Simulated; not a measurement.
# Si_S (+1) in a 54-atom cell of ZnS (F-43m)

How does the lattice of ZnS (F-43m) respond to Si_S at charge +1, and which states lie at the filling edge? The model is a cell of 54 host atoms with 1 S taken out and 1 Si put in.

Method: plane-wave PAW DFT, r2SCAN; relaxation and single points of a defect supercell at fixed charge in a uniform background.

### 1. Starting point

The cell holds 54 atoms: 27 Zn, 26 S and 1 Si. Cell: a = 11.435 Å, b = 11.435 Å, c = 11.435 Å, α = 60.0°, β = 60.0°, γ = 60.0°. It derives from ZnS (space group F-43m). Nearest the centre at fractional (0.250, 0.583, 0.583): Si10 at 0.00 Å, Zn35 at 2.33 Å, Zn17 at 2.33 Å, Zn29 at 2.33 Å, Zn33 at 2.33 Å, S16 at 3.81 Å, S12 at 3.81 Å, S52 at 3.81 Å. The cell carries charge +1.

Structure file:

```xyz
54
Lattice="0.0000 8.0855 8.0855 8.0855 0.0000 8.0855 8.0855 8.0855 0.0000" Properties=species:S:1:pos:R:3 pbc="T T T"
Zn    0.0000    0.0000    0.0000
S     4.0427    4.0427    4.0427
Zn    2.6952    2.6952    0.0000
S     6.7379    6.7379    4.0427
Zn    5.3903    5.3903    0.0000
S     9.4331    9.4331    4.0427
Zn    2.6952    0.0000    2.6952
S     6.7379    4.0427    6.7379
Zn    5.3903    2.6952    2.6952
Si    9.4331    6.7379    6.7379
Zn    8.0855    5.3903    2.6952
S    12.1282    9.4331    6.7379
Zn    5.3903    0.0000    5.3903
S     9.4331    4.0427    9.4331
Zn    8.0855    2.6952    5.3903
S    12.1282    6.7379    9.4331
Zn   10.7806    5.3903    5.3903
S    14.8234    9.4331    9.4331
Zn    0.0000    2.6952    2.6952
S     4.0427    6.7379    6.7379
Zn    2.6952    5.3903    2.6952
S     6.7379    9.4331    6.7379
Zn    5.3903    8.0855    2.6952
S     9.4331   12.1282    6.7379
Zn    2.6952    2.6952    5.3903
S     6.7379    6.7379    9.4331
Zn    5.3903    5.3903    5.3903
S     9.4331    9.4331    9.4331
Zn    8.0855    8.0855    5.3903
S    12.1282   12.1282    9.4331
Zn    5.3903    2.6952    8.0855
S     9.4331    6.7379   12.1282
Zn    8.0855    5.3903    8.0855
S    12.1282    9.4331   12.1282
Zn   10.7806    8.0855    8.0855
S    14.8234   12.1282   12.1282
Zn    0.0000    5.3903    5.3903
S     4.0427    9.4331    9.4331
Zn    2.6952    8.0855    5.3903
S     6.7379   12.1282    9.4331
Zn    5.3903   10.7806    5.3903
S     9.4331   14.8234    9.4331
Zn    2.6952    5.3903    8.0855
S     6.7379    9.4331   12.1282
Zn    5.3903    8.0855    8.0855
S     9.4331   12.1282   12.1282
Zn    8.0855   10.7806    8.0855
S    12.1282   14.8234   12.1282
Zn    5.3903    5.3903   10.7806
S     9.4331    9.4331   14.8234
Zn    8.0855    8.0855   10.7806
S    12.1282   12.1282   14.8234
Zn   10.7806   10.7806   10.7806
S    14.8234   14.8234   14.8234
```

Known beforehand: the electronic dielectric constant, 6.09, and the static one, 9.21, computed on the host (DFPT, PBEsol, on the r2SCAN cell), and a cell off the functional's own equilibrium shifts the ionic part.

The cell's shortest repeat is 11.4 Å.

Spin is on, and the cell's moment is fixed at 3 μB.

### 2. Geometry, r2SCAN

Random displacements of about 0.05 Å break the site symmetry at the start, so that the relaxation can reach a distorted minimum if there is one. Forces are taken at one point at (¼, ¼, ¼). The cell holds 1 electron fewer than the neutral one, with a uniform background that keeps it neutral on the whole. The moment is locked at 3 μB to get this spin state; other moments, where tried, are runs of their own.

Input file qp1_M3.relax/input.yaml:

```yaml
crystal:
  lattice:
    - [0.0, 2.69516123, 2.69516123]
    - [2.69516123, 0.0, 2.69516123]
    - [2.69516123, 2.69516123, 0.0]
  atoms:
    - { symbol: Zn, position: [0.0, 0.0, 0.0] }
    - { symbol: S, position: [0.75, 0.75, 0.75] }
  supercell: [3, 3, 3]
  defects: [{ substitution: { at: 9, symbol: Si } }]
total_charge: 1
basis:
  ecutwfc: 500
  xc_grid: 2
hamiltonian:
  xc: r2scan
  pseudopotentials: { kind: paw, paw: { folder: soft_1 } }
kpoints:
  mp_grid: { grid: [1, 1, 1], shift: [0.25, 0.25, 0.25] }
magnetization:
  spin_polarized: true
  initial_magnetization: 3
  spin_locking: { lock_magnetization: hard }
scf:
  occupations: { method: fixed }
  max_iter: 100
output:
  forces: true
  charged_corrections: { epsilon: 6.09, static_epsilon: 9.21 }
relax:
  f_tol: 0.02
  max_steps: 80
  random_displacement: { amplitude: 0.05, seed: 9279 }
checkpoint:
  write: "../qp1_M3.relax.run"
  compress: false
  write_wavefunctions: true
  write_every: 100000
```

Launch:

```sh
$ dft run input.yaml --threads 4 --pin off --max-ram 15073MiB --backend cpu --events-out ev --progress --plain --runs-dir out
```

Numbers of over 12 decimals in the logs are rounded to 6 here.

Log:

```text
[... repeated set-up lines and file paths are left out, and long positions are rounded to six places ...]
Warning: This run holds its total moment fixed (magnetization.spin_locking.lock_magnetization: hard) and mixes its density by anderson or broyden (scf.mixing.algorithm, typed or taken by auto). [...]
Engine: dft, aarch64-unknown-linux-gnu
Pseudopotentials: kind: paw
Pseudopotential: Zn, paw, valence charge 12, recommended cutoff 500 eV (meta_gga), soft_1/Zn.paw
Pseudopotential: S, paw, valence charge 6, recommended cutoff 500 eV (meta_gga), soft_1/S.paw
Pseudopotential: Si, paw, valence charge 4, recommended cutoff 500 eV (meta_gga), soft_1/Si.paw
Functional definition: r2SCAN
  parameter k0 = 0.174
  parameter k1 = 0.065
  parameter a1 = 4.9479
  exchange = r2scan_x(k0 = k0, k1 = k1, a1 = a1)
  correlation = r2scan_c
Crystal: 54 atoms, lattice volume = 1057.178 Å³
Basis set: ecut = 500 eV, 26813 PW (Γ), exchange–correlation on 180×180×180 points (8 copies of the dense FFT grid, shifted against one another)
Bands: 297, of which v1, the nominal top of the filled ones, is band 242 counted from 1 (241 counted from 0)
Symmetry: 1 space group operations
k-points: 1
Non-local potential: Zn, projectors of the file, l = 0: 2, l = 1: 2, l = 2: 3, l = 3: 1
Non-local potential: S, projectors of the file, l = 0: 2, l = 1: 2, l = 2: 1
Non-local potential: Si, projectors of the file, l = 0: 2, l = 1: 2, l = 2: 1
PAW form: soft (Blöchl's): semilocal exchange-correlation on the pseudo side does not see the compensation charge
PAW frozen core: Zn, regenerated for the run's functional (the file was generated under x = pbe(κ = 0.804, μ = 0.219515), c = pbe(β = 0.066725))
PAW frozen core: S, regenerated for the run's functional (the file was generated under x = pbe(κ = 0.804, μ = 0.219515), c = pbe(β = 0.066725))
PAW frozen core: Si, regenerated for the run's functional (the file was generated under x = pbe(κ = 0.804, μ = 0.219515), c = pbe(β = 0.066725))
PAW one-centre angular grid: Zn, 590 points (default); XC on 160 Gauss nodes
PAW one-centre angular grid: S, 302 points (default); XC on 160 Gauss nodes
PAW one-centre angular grid: Si, 302 points (default); XC on 160 Gauss nodes
Initial density: superposition of atomic densities (chi_scale 0.1, normalization cell, long waves kept (reshape's long-wave potential 0.15 eV rms))
Starting moments: Σ|m| = 3 μB on 54 of 54 sites
Initial wavefunctions: pseudopotential atomic-orbital guess
Functional: x = r2scan, c = r2scan; τ floored in thin density (d = 2e-4 eV/Å³)
SCF iter   1: F=—  HF=-114037.347702 eV  |F-HF|=—  |Δ(HF+E_count)|=         —  Δρ=3.22e-2 (↑2.82e-2 ↓3.22e-2)  dr2=2.38e1  dr2_τ=9.40e-2  dr2_m=1.86e-1  M=3.000 μB ∫|m|=3.055 μB  β_m=1.20  ethr=3.10e-3  ⟨swp⟩=5.0  Hψ=2172  notcnv=0  defer=102
preconditioner: auto → Resta (q_TF=auto, 2.394 Å⁻¹)  ε∞=5.5  [insulator: Δε(μ)=0.100 eV  Ē_g=11.882 eV  n_scr=258 (ndim 8)  ℏωp=25.1 eV  f_vac=0.000  ε∞_Penn≈5.5]
spin=Collinear: Resta preconditioning applied to the charge; magnetization (m = ρ↑ − ρ↓) channel mixes plain (no charge-response kernel on spin).
SCF iter   2: F=—  HF=-114034.654158 eV  |F-HF|=—  |Δ(HF+E_count)|=    2.69e0  Δρ=1.71e-2 (↑1.71e-2 ↓1.64e-2)  dr2=7.58e0  dr2_τ=1.56e-2  dr2_m=2.73e-2  M=3.000 μB ∫|m|=3.308 μB  β_m=1.20  ethr=3.10e-3  ⟨swp⟩=2.5  Hψ=1034  notcnv=0  defer=105  κ⁻¹=1.0e0(r=1)
SCF iter   3: F=—  HF=-114034.433055 eV  |F-HF|=—  |Δ(HF+E_count)|=   2.21e-1  Δρ=7.27e-3 (↑6.92e-3 ↓7.27e-3)  dr2=1.81e0  dr2_τ=3.80e-3  dr2_m=1.20e-2  M=3.000 μB ∫|m|=3.287 μB  β_m=1.20  ethr=1.57e-3  ⟨swp⟩=3.0  Hψ=932  notcnv=0  defer=107  κ⁻¹=4.7e-2(r=2)
SCF iter   4: F=—  HF=-114034.413746 eV  |F-HF|=—  |Δ(HF+E_count)|=   1.93e-2  Δρ=3.01e-3 (↑2.55e-3 ↓3.01e-3)  dr2=2.69e-1  dr2_τ=1.03e-3  dr2_m=8.18e-3  M=3.000 μB ∫|m|=3.163 μB  β_m=1.20  ethr=3.74e-4  ⟨swp⟩=3.0  Hψ=1111  notcnv=0  defer=106  κ⁻¹=1.9e-2(r=3)
SCF iter   5: F=—  HF=-114034.510388 eV  |F-HF|=—  |Δ(HF+E_count)|=   9.66e-2  Δρ=1.96e-3 (↑1.96e-3 ↓1.80e-3)  dr2=8.93e-2  dr2_τ=3.05e-4  dr2_m=4.33e-4  M=3.000 μB ∫|m|=3.175 μB  β_m=1.20  ethr=5.56e-5  ⟨swp⟩=2.5  Hψ=932  notcnv=0  defer=107  κ⁻¹=2.5e-3(r=4)
SCF iter   6: F=—  HF=-114034.532591 eV  |F-HF|=—  |Δ(HF+E_count)|=   2.22e-2  Δρ=8.71e-4 (↑7.90e-4 ↓8.71e-4)  dr2=1.86e-2  dr2_τ=6.48e-5  dr2_m=2.39e-4  M=3.000 μB ∫|m|=3.202 μB  β_m=1.20  ethr=1.85e-5  ⟨swp⟩=2.5  Hψ=932  notcnv=0  defer=107  κ⁻¹=9.8e-4(r=5)
SCF iter   7: F=—  HF=-114034.530483 eV  |F-HF|=—  |Δ(HF+E_count)|=   2.11e-3  Δρ=2.54e-4 (↑2.45e-4 ↓2.54e-4)  dr2=1.37e-3  dr2_τ=1.40e-5  dr2_m=4.56e-5  M=3.000 μB ∫|m|=3.194 μB  β_m=1.20  ethr=3.85e-6  ⟨swp⟩=2.0  Hψ=930  notcnv=0  defer=107  κ⁻¹=1.0e-4(r=6)
SCF iter   8: F=—  HF=-114034.533133 eV  |F-HF|=—  |Δ(HF+E_count)|=   2.65e-3  Δρ=1.89e-4 (↑1.86e-4 ↓1.89e-4)  dr2=6.83e-4  dr2_τ=4.86e-6  dr2_m=1.11e-6  M=3.000 μB ∫|m|=3.187 μB  β_m=1.20  ethr=2.84e-7  ⟨swp⟩=2.5  Hψ=1028  notcnv=0  defer=107  κ⁻¹=2.3e-5(r=7)
SCF iter   9: F=—  HF=-114034.534803 eV  |F-HF|=—  |Δ(HF+E_count)|=   1.67e-3  Δρ=1.15e-4 (↑1.15e-4 ↓1.08e-4)  dr2=3.42e-4  dr2_τ=1.12e-6  dr2_m=2.15e-6  M=3.000 μB ∫|m|=3.186 μB  β_m=1.20  ethr=1.41e-7  ⟨swp⟩=2.0  Hψ=926  notcnv=0  defer=107  κ⁻¹=3.9e-6(r=8)
SCF iter  10: F=—  HF=-114034.535215 eV  |F-HF|=—  |Δ(HF+E_count)|=   4.12e-4  Δρ=4.65e-5 (↑4.21e-5 ↓4.65e-5)  dr2=9.59e-5  dr2_τ=2.20e-7  dr2_m=8.02e-7  M=3.000 μB ∫|m|=3.188 μB  β_m=1.20  ethr=7.09e-8  ⟨swp⟩=2.0  Hψ=913  notcnv=0  defer=107  κ⁻¹=4.1e-6(r=8)
SCF iter  11: F=—  HF=-114034.535188 eV  |F-HF|=—  |Δ(HF+E_count)|=   2.70e-5  Δρ=1.90e-5 (↑1.90e-5 ↓1.81e-5)  dr2=1.10e-5  dr2_τ=4.45e-8  dr2_m=2.58e-7  M=3.000 μB ∫|m|=3.188 μB  β_m=1.20  ethr=1.98e-8  ⟨swp⟩=2.0  Hψ=775  notcnv=0  defer=107  κ⁻¹=7.5e-6(r=8)
SCF iter  12: F=-114034.535197 eV  HF=-114034.535186 eV  |F-HF|=1.12e-5  |Δ(HF+E_count)|=   2.39e-6  Δρ=1.50e-5 (↑1.50e-5 ↓1.49e-5)  dr2=3.24e-6  dr2_τ=1.53e-8  dr2_m=5.53e-9  M=3.000 μB ∫|m|=3.188 μB  ethr=2.07e-9  ⟨swp⟩=4.0  Hψ=1999  notcnv=0
SCF 1 converged in 12 iterations: F = -114034.535197 eV  dr2 = 3.24e-6
  greatest PAW one-centre occupation: 0.984 electrons in one spin orbital (limit 2), on the Zn atom at site 32 (counted from 0), in its partial waves of l = 2
relax step   1: F+E_penalty+E_count = -114034.53519674 eV  Δ(F+E_penalty+E_count) = +0.000e0 eV  max|allowed force component| = 1.014e0 eV/Å  Δτ_max = 0.0000 Å  (12 SCF iters, dr2 threshold 1.00e-5 eV, accepted)
[... the SCF cycles and remarks between the steps are left out from here to the last step ...]
[...]
SCF iter   5: F=—  HF=-114035.504174 eV  |F-HF|=—  |Δ(HF+E_count)|=   6.55e-4  Δρ=1.70e-5 (↑1.70e-5 ↓1.58e-5)  dr2=2.14e-5  dr2_τ=2.72e-8  dr2_m=1.25e-7  M=3.000 μB ∫|m|=3.174 μB  β_m=1.20  ethr=9.73e-9  ⟨swp⟩=2.0  Hψ=911  notcnv=0  defer=101  κ⁻¹=1.3e-3(r=4)
SCF iter   6: F=—  HF=-114035.504174 eV  |F-HF|=—  |Δ(HF+E_count)|=   7.09e-8  Δρ=8.80e-6 (↑7.45e-6 ↓8.80e-6)  dr2=3.86e-6  dr2_τ=8.42e-9  dr2_m=1.29e-7  M=3.000 μB ∫|m|=3.174 μB  β_m=1.20  ethr=4.43e-9  ⟨swp⟩=2.0  Hψ=924  notcnv=0  defer=101  κ⁻¹=3.9e-4(r=5)
SCF iter   7: F=—  HF=-114035.504174 eV  |F-HF|=—  |Δ(HF+E_count)|=   2.26e-9  Δρ=3.73e-6 (↑3.71e-6 ↓3.73e-6)  dr2=7.76e-7  dr2_τ=2.96e-9  dr2_m=7.34e-9  M=3.000 μB ∫|m|=3.174 μB  β_m=1.20  ethr=8.00e-10  ⟨swp⟩=2.5  Hψ=939  notcnv=0  defer=101  κ⁻¹=6.3e-5(r=6)
SCF iter   8: F=—  HF=-114035.504174 eV  |F-HF|=—  |Δ(HF+E_count)|=   2.13e-7  Δρ=2.28e-6 (↑2.28e-6 ↓2.19e-6)  dr2=2.05e-7  dr2_τ=7.80e-10  dr2_m=4.96e-9  M=3.000 μB ∫|m|=3.174 μB  β_m=1.20  ethr=1.61e-10  ⟨swp⟩=3.0  Hψ=1141  notcnv=0  defer=101  κ⁻¹=1.9e-5(r=7)
SCF iter   9: F=—  HF=-114035.504174 eV  |F-HF|=—  |Δ(HF+E_count)|=   1.41e-7  Δρ=1.04e-6 (↑1.03e-6 ↓1.04e-6)  dr2=4.62e-8  dr2_τ=1.28e-10  dr2_m=1.12e-9  M=3.000 μB ∫|m|=3.174 μB  β_m=1.20  ethr=2.07e-11  ⟨swp⟩=4.0  Hψ=1999  notcnv=0  κ⁻¹=3.3e-6(r=8)
SCF iter  10: F=-114035.504175 eV  HF=-114035.504175 eV  |F-HF|=7.42e-9  |Δ(HF+E_count)|=   1.81e-8  Δρ=6.24e-7 (↑6.24e-7 ↓6.08e-7)  dr2=1.89e-8  dr2_τ=4.43e-11  dr2_m=2.41e-10  M=3.000 μB ∫|m|=3.174 μB  ethr=9.56e-12  ⟨swp⟩=4.0  Hψ=1907  notcnv=0
SCF 4 converged in 10 iterations: F = -114035.504175 eV  dr2 = 1.89e-8
relax step   4: F+E_penalty+E_count = -114035.50417450 eV  Δ(F+E_penalty+E_count) = -3.692e-3 eV  max|allowed force component| = 1.486e-2 eV/Å  Δτ_max = 0.0143 Å  (10 SCF iters, accepted)
NSCF: frozen V_eff on 1 k-points
the band table was solved once a step of the walk had ended and its energy, with any forces and stress, was formed, with the checks that follow a solve (2660 applications of the Hamiltonian). They found nothing against the state; [...]
iter 1 solved again at ethr=3.94e-12 eV; its pass at ethr=3.10e-3 eV (dr2=1.90e-8 eV) is discarded
SCF iter   1: F=—  HF=-114035.504175 eV  |F-HF|=—  |Δ(HF+E_count)|=         —  Δρ=6.24e-7 (↑6.24e-7 ↓6.08e-7)  dr2=1.88e-8  dr2_τ=4.43e-11  dr2_m=2.41e-10  M=3.000 μB ∫|m|=3.174 μB  β_m=1.20  ethr=3.94e-12  ⟨swp⟩=2.0  Hψ=2133  notcnv=0
SCF iter   2: F=-114035.504175 eV  HF=-114035.504175 eV  |F-HF|=2.62e-10  |Δ(HF+E_count)|=   5.31e-9  Δρ=4.66e-7 (↑4.63e-7 ↓4.66e-7)  dr2=1.19e-8  dr2_τ=2.47e-11  dr2_m=1.85e-11  M=3.000 μB ∫|m|=3.174 μB  ethr=3.90e-12  ⟨swp⟩=2.5  Hψ=1086  notcnv=0
SCF 5 converged in 2 iterations: F = -114035.504175 eV  dr2 = 1.19e-8
NSCF: frozen V_eff on 1 k-points
the band table was solved once a step of the walk had ended and its energy, with any forces and stress, was formed, with the checks that follow a solve (1809 applications of the Hamiltonian). They found nothing against the state; [...]
SCF converged after 2 iterations
Stability not checked: this state was not tested for a lower state beside it, because the mixer in use, unlike msr1, does not test its closes by its own steps (another_mixer; see scf.mixing.algorithm and scf.lower_state_search)
Magnetization: 3.0000 μB (243.0000 up, 240.0000 down)
Absolute magnetization: 3.1778 μB (∫|ρ↑−ρ↓|, with the PAW one-centre terms)
Spin contamination: 0.0084 ħ² per cell (⟨S²⟩ above its minimum at these occupations)
Per-site moments (μB) at R_I (Å): [(-2.0160079757838907e-5, 0.958098), (0.00162884, 0.957021), (0.000272525, 0.953750), [... 51 left out ...]
Free energy (F): -114035.504175 eV
Harris-Foulkes:  -114035.504175 eV  (|F-HF|=2.62e-10)
Internal energy: -114035.504175 eV  (E = F + TS)
E sigma→0 (E₀):  -114035.504175 eV
Fermi energy:    5.892987 (↑ 5.892987, ↓ 5.480168) eV
--- Per-component energies (eV) ---
  E_band       = -35.720150
  E_kinetic    = 6731.974176
  E_local      = -61418.352709  (includes V_loc(G=0)·N_el)
  E_nonlocal   = 23218.897543
  E_hartree    = 23514.836995
  E_xc         = -4117.192780
  E_vxc        = -3743.437548  (∫ρ·V_xc dr)
  E_paw        = -68296.186070  (= ΣΔE_a)
  E_vpaw       = -12035.870215  (= ΣTr[D̂ρ^β])
  E_aug_tail   = 0.001902  (compensation charges beyond the density's cutoff)
  E_vtau       = 181.395517  (kinetic-family band-sum trace: ∫τ·v_τ [+ j·A + Jᵃ·Aᵃ] dr)
  E_ewald      = -33661.622209
  E_core_change = -7.861023  (= ΣΔE_core)
  E_smearing   = -0.000000  (= −TS)
  E_closure    = -0.000000  (closes the sum)
  E_deformation_potential = 11.934332  (in the stress; not in F)
  Σ components = -114035.504175   (vs F -114035.504175, Δ=0.00e0)
--- Forces (eV/Å), atoms counted from 1 ---
  atom   1  Zn    -0.00865471     0.00161820     0.00544930
  atom   2  S     -0.00152682    -0.00329079    -0.00150021
  [... 7 atoms left out ...]
  atom  10  Si     0.00150457     0.01081024     0.00202590
  [... 1 atom left out ...]
  atom  12  S     -0.01128915    -0.01445361     0.00157796
  [... 3 atoms left out ...]
  atom  16  S     -0.00932079     0.00368667    -0.00823955
  atom  17  Zn    -0.00136850     0.00005107    -0.00204174
  [... 10 atoms left out ...]
  atom  28  S     -0.00461308    -0.01484626    -0.01306432
  atom  29  Zn    -0.00159398    -0.00135724     0.00013326
  [... 3 atoms left out ...]
  atom  33  Zn     0.00016523     0.00868272    -0.00449562
  [... 1 atom left out ...]
  atom  35  Zn     0.00273910     0.00942821     0.00353682
  [... 12 atoms left out ...]
  atom  48  S     -0.00111583     0.00133562     0.00689221
  [... 3 atoms left out ...]
  atom  52  S      0.00020773     0.00213342    -0.00007913
  [... 2 atoms left out ...]
  max |Σ_I F_I| component: 1.02e-3 eV/Å
--- Charged-cell corrections in eV (Makov–Payne, q = +1.000 e, ε = 9.210) ---
  F (periodic)     = -114035.504175  (uncorrected; the corrections below are reported, never added to it)
  E_corr1          = +0.221642  (monopole, q²α_M/2εL)
  F Makov-Payne    = -114035.282532  (F + E_corr1; no measured alignment; for a localised charge, not one spread in a band: unchecked)
  no potential alignment in this run, which stands beside a crystal: run the host's input off dft write-host-input, and read the two finished runs by dft place-levels (neither reads a slab, a wire or a sheet, whose cell leaves a vacuum)
--- Band table (eV) ---
  k-point 0 ↑: bands = ["-8.0741", "-7.7029", "-7.5362", "-7.5357", [... 289 left out ...] "12.7674", "12.8983", "12.8990", "12.9210"]
  k-point 0 ↓: bands = ["-8.0332", "-7.6578", "-7.4762", "-7.4758", [... 289 left out ...] "12.8729", "12.9324", "12.9327", "12.9935"]
--- Relaxed structure (4 steps of the walk, 4 accepted, 0 SCFs on fresh bases) ---
  F+E_penalty+E_count = -114035.50417450 eV   max|allowed force component| = 1.486e-2 eV/Å
  atoms:
    - { symbol: Zn, position: [-0.001419, -0.000125, 0.001071] }
    - { symbol: S, position: [0.249539, 0.250122, 0.251282] }
    [... 7 atoms left out ...]
    - { symbol: Si, position: [0.249034, 0.582723, 0.583360] }
    [... 1 atom left out ...]
    - { symbol: S, position: [0.248843, 0.582252, 0.919742] }
    [... 3 atoms left out ...]
    - { symbol: S, position: [0.248687, 0.918619, 0.583407] }
    - { symbol: Zn, position: [-0.018174, 0.672392, 0.673454] }
    [... 10 atoms left out ...]
    - { symbol: S, position: [0.585051, 0.582289, 0.583416] }
    - { symbol: Zn, position: [0.338847, 0.315353, 0.673552] }
    [... 3 atoms left out ...]
    - { symbol: Zn, position: [0.338921, 0.672518, 0.316019] }
    [... 1 atom left out ...]
    - { symbol: Zn, position: [0.338920, 0.672582, 0.673627] }
    [... 12 atoms left out ...]
    - { symbol: S, position: [0.915644, 0.582480, 0.920102] }
    [... 3 atoms left out ...]
    - { symbol: S, position: [0.915511, 0.919013, 0.583556] }
    [... 2 atoms left out ...]
```

The job ended after 5.5 min (4 threads of Arm Neoverse V1, shared host; peak memory 4.9 GiB).

The steps of the relaxation:

```
step  energy less that of the first step (eV)  largest force component (eV/Å)
   1                                   0.0000                          1.0142
   2                                  -0.6618                          0.5893
   3                                  -0.9653                          0.0698
   4                                  -0.9690                          0.0149
```

The atoms that moved most (Å, from the sites as typed, ahead of the random displacement, the mean shift of all atoms taken out):

```csv
atom,dx,dy,dz,length
Zn35,0.099,0.098,0.099,0.171
Zn33,-0.097,-0.098,0.098,0.170
Zn17,0.096,-0.095,-0.095,0.166
Zn29,-0.094,0.097,-0.095,0.165
Zn45,-0.027,-0.005,-0.005,0.028
Zn3,-0.004,-0.027,-0.005,0.028
Zn7,-0.004,-0.005,-0.027,0.027
S6,0.016,0.017,-0.011,0.026
```

The largest force component ends at 0.0149 eV/Å, within the tolerance of 0.02 eV/Å. The energy fell by 0.97 eV, counted from the randomly displaced start.

Neighbours of Si10 at the end:

| atom | distance (Å) |
| --- | --- |
| Zn17 | 2.495 |
| Zn33 | 2.496 |
| Zn29 | 2.496 |
| Zn35 | 2.521 |
| S8 | 3.809 |
| S46 | 3.811 |
| S4 | 3.812 |
| S14 | 3.828 |
| S52 | 3.830 |
| S26 | 3.830 |
| S48 | 3.831 |
| S22 | 3.833 |
| S6 | 3.834 |
| S16 | 3.839 |
| S28 | 3.840 |
| S12 | 3.843 |

[end of part 1 of 2]

[Logs are printed without paths, hosts, clocks, repeated set-up lines and the standing remarks that a program may print on its own settings, such as how far it seeks lower states.]

[Hosts, paths, dates, database ids (printed as entryN), source tags and the programs' standing remarks are cut or masked in the printed files.]

[A defect's name tells the site on which it was built; relaxed atoms can leave that site.]

[For some hosts the program warned that the k-mesh of the response run may be too coarse for force constants and the static dielectric constant; such warnings are not shown here.]
